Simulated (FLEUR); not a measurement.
# Magnetic state of EuZn2Sb2 from several starts, part 3 of 3

Aim: find out whether EuZn2Sb2 carries moments, and which collinear order costs least.

FLEUR MaX-R8.1; PBE with U = 6 eV on Eu f; all-electron FLAPW, Dirac cores, scalar-relativistic bands.

So far. Step 2 (Start 1: ferro +): After 19 cycles the largest moment stands at 6.96 μB. Step 3 (Start 2: antiferro q=(0,1/2,0) +-): It lies 0.975 meV a seeded atom under the first start, and its largest moment is 6.97 μB against 6.96 μB.

## Step 4: Order 3, typed as no spin polarisation

A spinless run shows what the cell costs with no moments; under a U that can hold a penalty on part-filled orbitals beside the lost exchange.

The k list default-1 (kpts.xml, not shown) is a Γ-centred 8×8×4 mesh.

Input file inp.xml:

```
<?xml version="1.0" encoding="UTF-8" standalone="no"?>
<fleurInput fleurInputVersion="0.39">
   <comment>
      EuZn2Sb2
   </comment>
   <calculationSetup>
      <cutoffs Kmax="3.6" Gmax="10.8" GmaxXC="10.8" numbands="0"/>
      <scfLoop itmax="120" minDistance="0.0001" maxIterBroyd="15" imix="Anderson" alpha="0.05" precondParam="0.0" spinf="2.0" sdNocoIR="T"/>
      <coreElectrons ctail="T" frcor="F" kcrel="0" coretail_lmax="0"/>
      <xcFunctional name="pbe" relativisticCorrections="F"/>
      <magnetism jspins="1"/>
      <soc l_soc="F" theta="0.0" phi="0.0" spav="F"/>
      <expertModes spex="0" secvar="F"/>
      <geometryOptimization l_f="F" forcealpha="1.0" forcemix="BFGS" epsdisp="0.00001" epsforce="0.00001"/>
      <ldaU l_linMix="F" mixParam="0.05" spinf="1.0"/>
   </calculationSetup>
   <cell>
      <bzIntegration valenceElectrons="71.0" mode="hist" fermiSmearingEnergy="0.00183747">
         <kPointListSelection listName="default-1"/>
         <xi:include xmlns:xi="http://www.w3.org/2001/XInclude" href="kpts.xml"> </xi:include>
      </bzIntegration>
      <xi:include xmlns:xi="http://www.w3.org/2001/XInclude" href="sym.xml"> </xi:include>
      <bulkLattice scale="1.0">
         <bravaisMatrix>
            <row-1>    8.5242999247474067     0.0000000000377945     0.0000000000000000</row-1>
            <row-2>   -4.2621499623926002     7.3822602843016343     0.0000000000000000</row-2>
            <row-3>    0.0000000000000000     0.0000000000000000    14.2155519831641506</row-3>
         </bravaisMatrix>
      </bulkLattice>
   </cell>
   <atomSpecies>
      <species name="Europium (Eu)" element="Eu" atomicNumber="63">
         <mtSphere radius="2.8" gridPoints="925" logIncrement="0.014"/>
         <atomicCutoffs lmax="10" lnonsphr="8"/>
         <electronConfig flipSpins="F">
            <coreConfig>(1s1/2) (2s1/2) (2p1/2) (2p3/2) (3s1/2) (3p1/2) (3p3/2) (4s1/2) (3d3/2) (3d5/2) (4p1/2) (4p3/2) (4d3/2) (4d5/2)</coreConfig>
            <valenceConfig>(5s1/2) (5p1/2) (5p3/2) (6s1/2) (4f5/2) (4f7/2)</valenceConfig>
            <stateOccupation state="(4f5/2)" spinUp="1.500000" spinDown="1.500000"/>
            <stateOccupation state="(4f7/2)" spinUp="2.000000" spinDown="2.000000"/>
         </electronConfig>
         <energyParameters s="6" p="6" d="5" f="4"/>
         <ldaU l="3" U="6.0" J="0.0" l_amf="F"/>
         <lo type="SCLO" l="0" n="5" eDeriv="0"/>
         <lo type="SCLO" l="1" n="5" eDeriv="0"/>
      </species>
      <species name="Zinc (Zn)" element="Zn" atomicNumber="30">
         <mtSphere radius="2.49" gridPoints="823" logIncrement="0.015"/>
         <atomicCutoffs lmax="10" lnonsphr="8"/>
         <electronConfig flipSpins="F">
            <coreConfig>(1s1/2) (2s1/2) (2p1/2) (2p3/2) (3s1/2) (3p1/2) (3p3/2)</coreConfig>
            <valenceConfig>(4s1/2) (3d3/2) (3d5/2)</valenceConfig>
         </electronConfig>
         <energyParameters s="4" p="4" d="3" f="4"/>
      </species>
      <species name="Antimony (Sb)" element="Sb" atomicNumber="51">
         <mtSphere radius="2.49" gridPoints="823" logIncrement="0.016"/>
         <atomicCutoffs lmax="10" lnonsphr="8"/>
         <electronConfig flipSpins="F">
            <coreConfig>(1s1/2) (2s1/2) (2p1/2) (2p3/2) (3s1/2) (3p1/2) (3p3/2) (4s1/2) (3d3/2) (3d5/2) (4p1/2) (4p3/2)</coreConfig>
            <valenceConfig>(5s1/2) (4d3/2) (4d5/2) (5p1/2) (5p3/2)</valenceConfig>
            <stateOccupation state="(5p1/2)" spinUp="0.500000" spinDown="0.500000"/>
            <stateOccupation state="(5p3/2)" spinUp="1.000000" spinDown="1.000000"/>
         </electronConfig>
         <energyParameters s="5" p="5" d="5" f="4"/>
         <lo type="SCLO" l="2" n="4" eDeriv="0"/>
      </species>
   </atomSpecies>
   <atomGroups>
      <atomGroup species="Europium (Eu)">
         <relPos label="                   1">.0000000000 .0000000000 .0000000000</relPos>
         <force calculate="T" relaxXYZ="TTT"/>
      </atomGroup>
      <atomGroup species="Zinc (Zn)">
         <relPos label="                   2">-1.000/3.000 1.000/3.000 .3615029900</relPos>
         <relPos label="                   3">1.000/3.000 -1.000/3.000 -.3615029900</relPos>
         <force calculate="T" relaxXYZ="TTT"/>
      </atomGroup>
      <atomGroup species="Antimony (Sb)">
         <relPos label="                   4">-1.000/3.000 1.000/3.000 -.2674256700</relPos>
         <relPos label="                   5">1.000/3.000 -1.000/3.000 .2674256700</relPos>
         <force calculate="T" relaxXYZ="TTT"/>
      </atomGroup>
   </atomGroups>
   <output dos="F" band="F" slice="F">
      <bandDOS minEnergy="-.5*Htr" maxEnergy="0.5*Htr" sigma="0.015" storeEVData="T"/>
      <plotting iplot="0" polar="F">
         <plot TwoD="T" vec1="  1.0  0.0  0.0" vec2="  0.0  1.0  0.0" vec3="  0.0  0.0  1.0" zero="  0.0  0.0  0.0" file="plot"/>
      </plotting>
      <moessbauerParams electricFieldGradient="F" isomerShift="F" coreHyperfine="F" valenceHyperfine="F"/>
   </output>
</fleurInput>
```

Input file crystal.txt:

```
EuZn2Sb2
&input film=F cartesian=F /
4.51086525914  0.00000000002  0.00000000000
-2.25543262958  3.90652390746  0.00000000000
0.00000000000  0.00000000000  7.52254615000
1.8897261246
1.0 1.0 1.0

5
63 0.00000000000  0.00000000000  0.00000000000
30 0.66666666667  0.33333333333  0.36150299000
30 0.33333333333  0.66666666667  0.63849701000
51 0.66666666667  0.33333333333  0.73257433000
51 0.33333333333  0.66666666667  0.26742567000

&kpt div1=8 div2=8 div3=4 gamma=T /
```

The run is started by

```sh
$ OMP_NUM_THREADS=1 inpgen -f crystal.txt > inpgen.log  # inp.xml is then edited as shown
$ OMP_NUM_THREADS=1 mpirun -n 4 fleur_MPI > fleur.log
```

The program printed:

```text
[banner, memory and clock lines left out]
Welcome to FLEUR        (www.flapw.de)
      MaX-Release 8.1          (www.max-centre.eu)

 ========== k-point set info ==========
 Selected k-point list: default-1
 k-point list type: mesh
 0 x 0 x 0
 Number of k points: 36

 [... set-up left out ...]
 no density matrix found ... skipping LDA+U
 Reset of history
 Iteration:     1   Distance:      68.71948154 me/bohr^3
 Iteration:     2   Distance:      34.07414455 me/bohr^3
 Iteration:     3   Distance:      34.98768675 me/bohr^3
 Iteration:     4   Distance:      36.37554368 me/bohr^3
[...]
<sumOfEigenvalues value="   -16593.7530576664">
               <coreElectrons value="-16573.3828416467"/>
               <valenceElectrons value="-20.3702160197"/>
            </sumOfEigenvalues>
         [... left out ...]
            <freeEnergy value="-27411.7768443043"/>
            <extrapolationTo0K value="-27411.7758141050"/>
         </totalEnergy>
         [... left out ...]
         <ldaUDensityMatrixConvergence>
            <distance spin="1" distance="0.000018"/>
         </ldaUDensityMatrixConvergence>
         <densityConvergence units="me/bohr^3">
            <chargeDensity spin="1" distance="0.0000949475"/>
         </densityConvergence>
      </iteration>
```

Wall time 4.5 min (4 MPI ranks of Intel Xeon Platinum 8259CL at 2.50GHz (Skylake/Cascade Lake), shared host); peak memory 0.35 GiB; 18 min of CPU time.

This step gave:

* free energy: -745912.4474 eV
* program's band gap on this mesh (in a metal only a level spacing): 0.001781 eV
* final state: non-magnetic (no spin polarisation)

It lies 8542 meV a seeded atom over the first start.

## Step 5: Ranking

Free energies are divided by the number of seeded atoms, so that cells of unlike size compare. Wavevectors q in the names are fractions of the primitive cell's reciprocal vectors.

Orders:

| start | final state | typed order kept | energy over the lowest (meV a seeded atom) | largest sphere moment (μB) | net moment (μB a primitive cell) | mesh matched | CPU time (s) |
| --- | --- | --- | --- | --- | --- | --- | --- |
| ferro + | ferromagnetic | yes | 0.9754 | 6.963 | 6.998 | yes | 563.3 |
| antiferro q=(0,1/2,0) +- | antiferromagnetic | yes | 0 | 6.969 | 0 | yes | 6475 |
| no spin polarisation | non-magnetic | - | 8543 | 0 | 0 | yes | 1082 |

## Step 6: What came out

- lowest state found: antiferromagnetic (typed antiferro q=(0,1/2,0) +-)
- largest site spin moment: 6.97 μB
- next finished state: ferromagnetic, 0.975 meV a seeded atom higher
- spinless run over the lowest (under a U no clean measure of the moments): 8543 meV a seeded atom

The lowest state found is antiferromagnetic, reached from the start antiferro q=(0,1/2,0) +-, with moments up to 6.97 μB. The two lowest states lie so close that the mesh, the functional or spin–orbit coupling could swap them. Under a U a spinless run can be left with part-filled orbitals, which the U penalises, or fall into a low-spin state, so its energy is no clean measure of what the moments gain. This is the lowest of 3 finished starts, no proof of the ground state. The f shell is half filled, so the spin-only picture is fair.

[Logs and program files are shortened in this print: banners, set-up blocks, solver, clock and traceback lines can be left out without a mark of their own.]

[Logs are printed without paths, hosts, clocks, repeated set-up lines and the standing remarks that a program may print on its own settings, such as how far it seeks lower states.]

[Hosts, paths, dates, database ids (printed as entryN), source tags and the programs' standing remarks are cut or masked in the printed files.]

[Where a cell is said to come from a database of computed structures, the database is the Materials Project.]
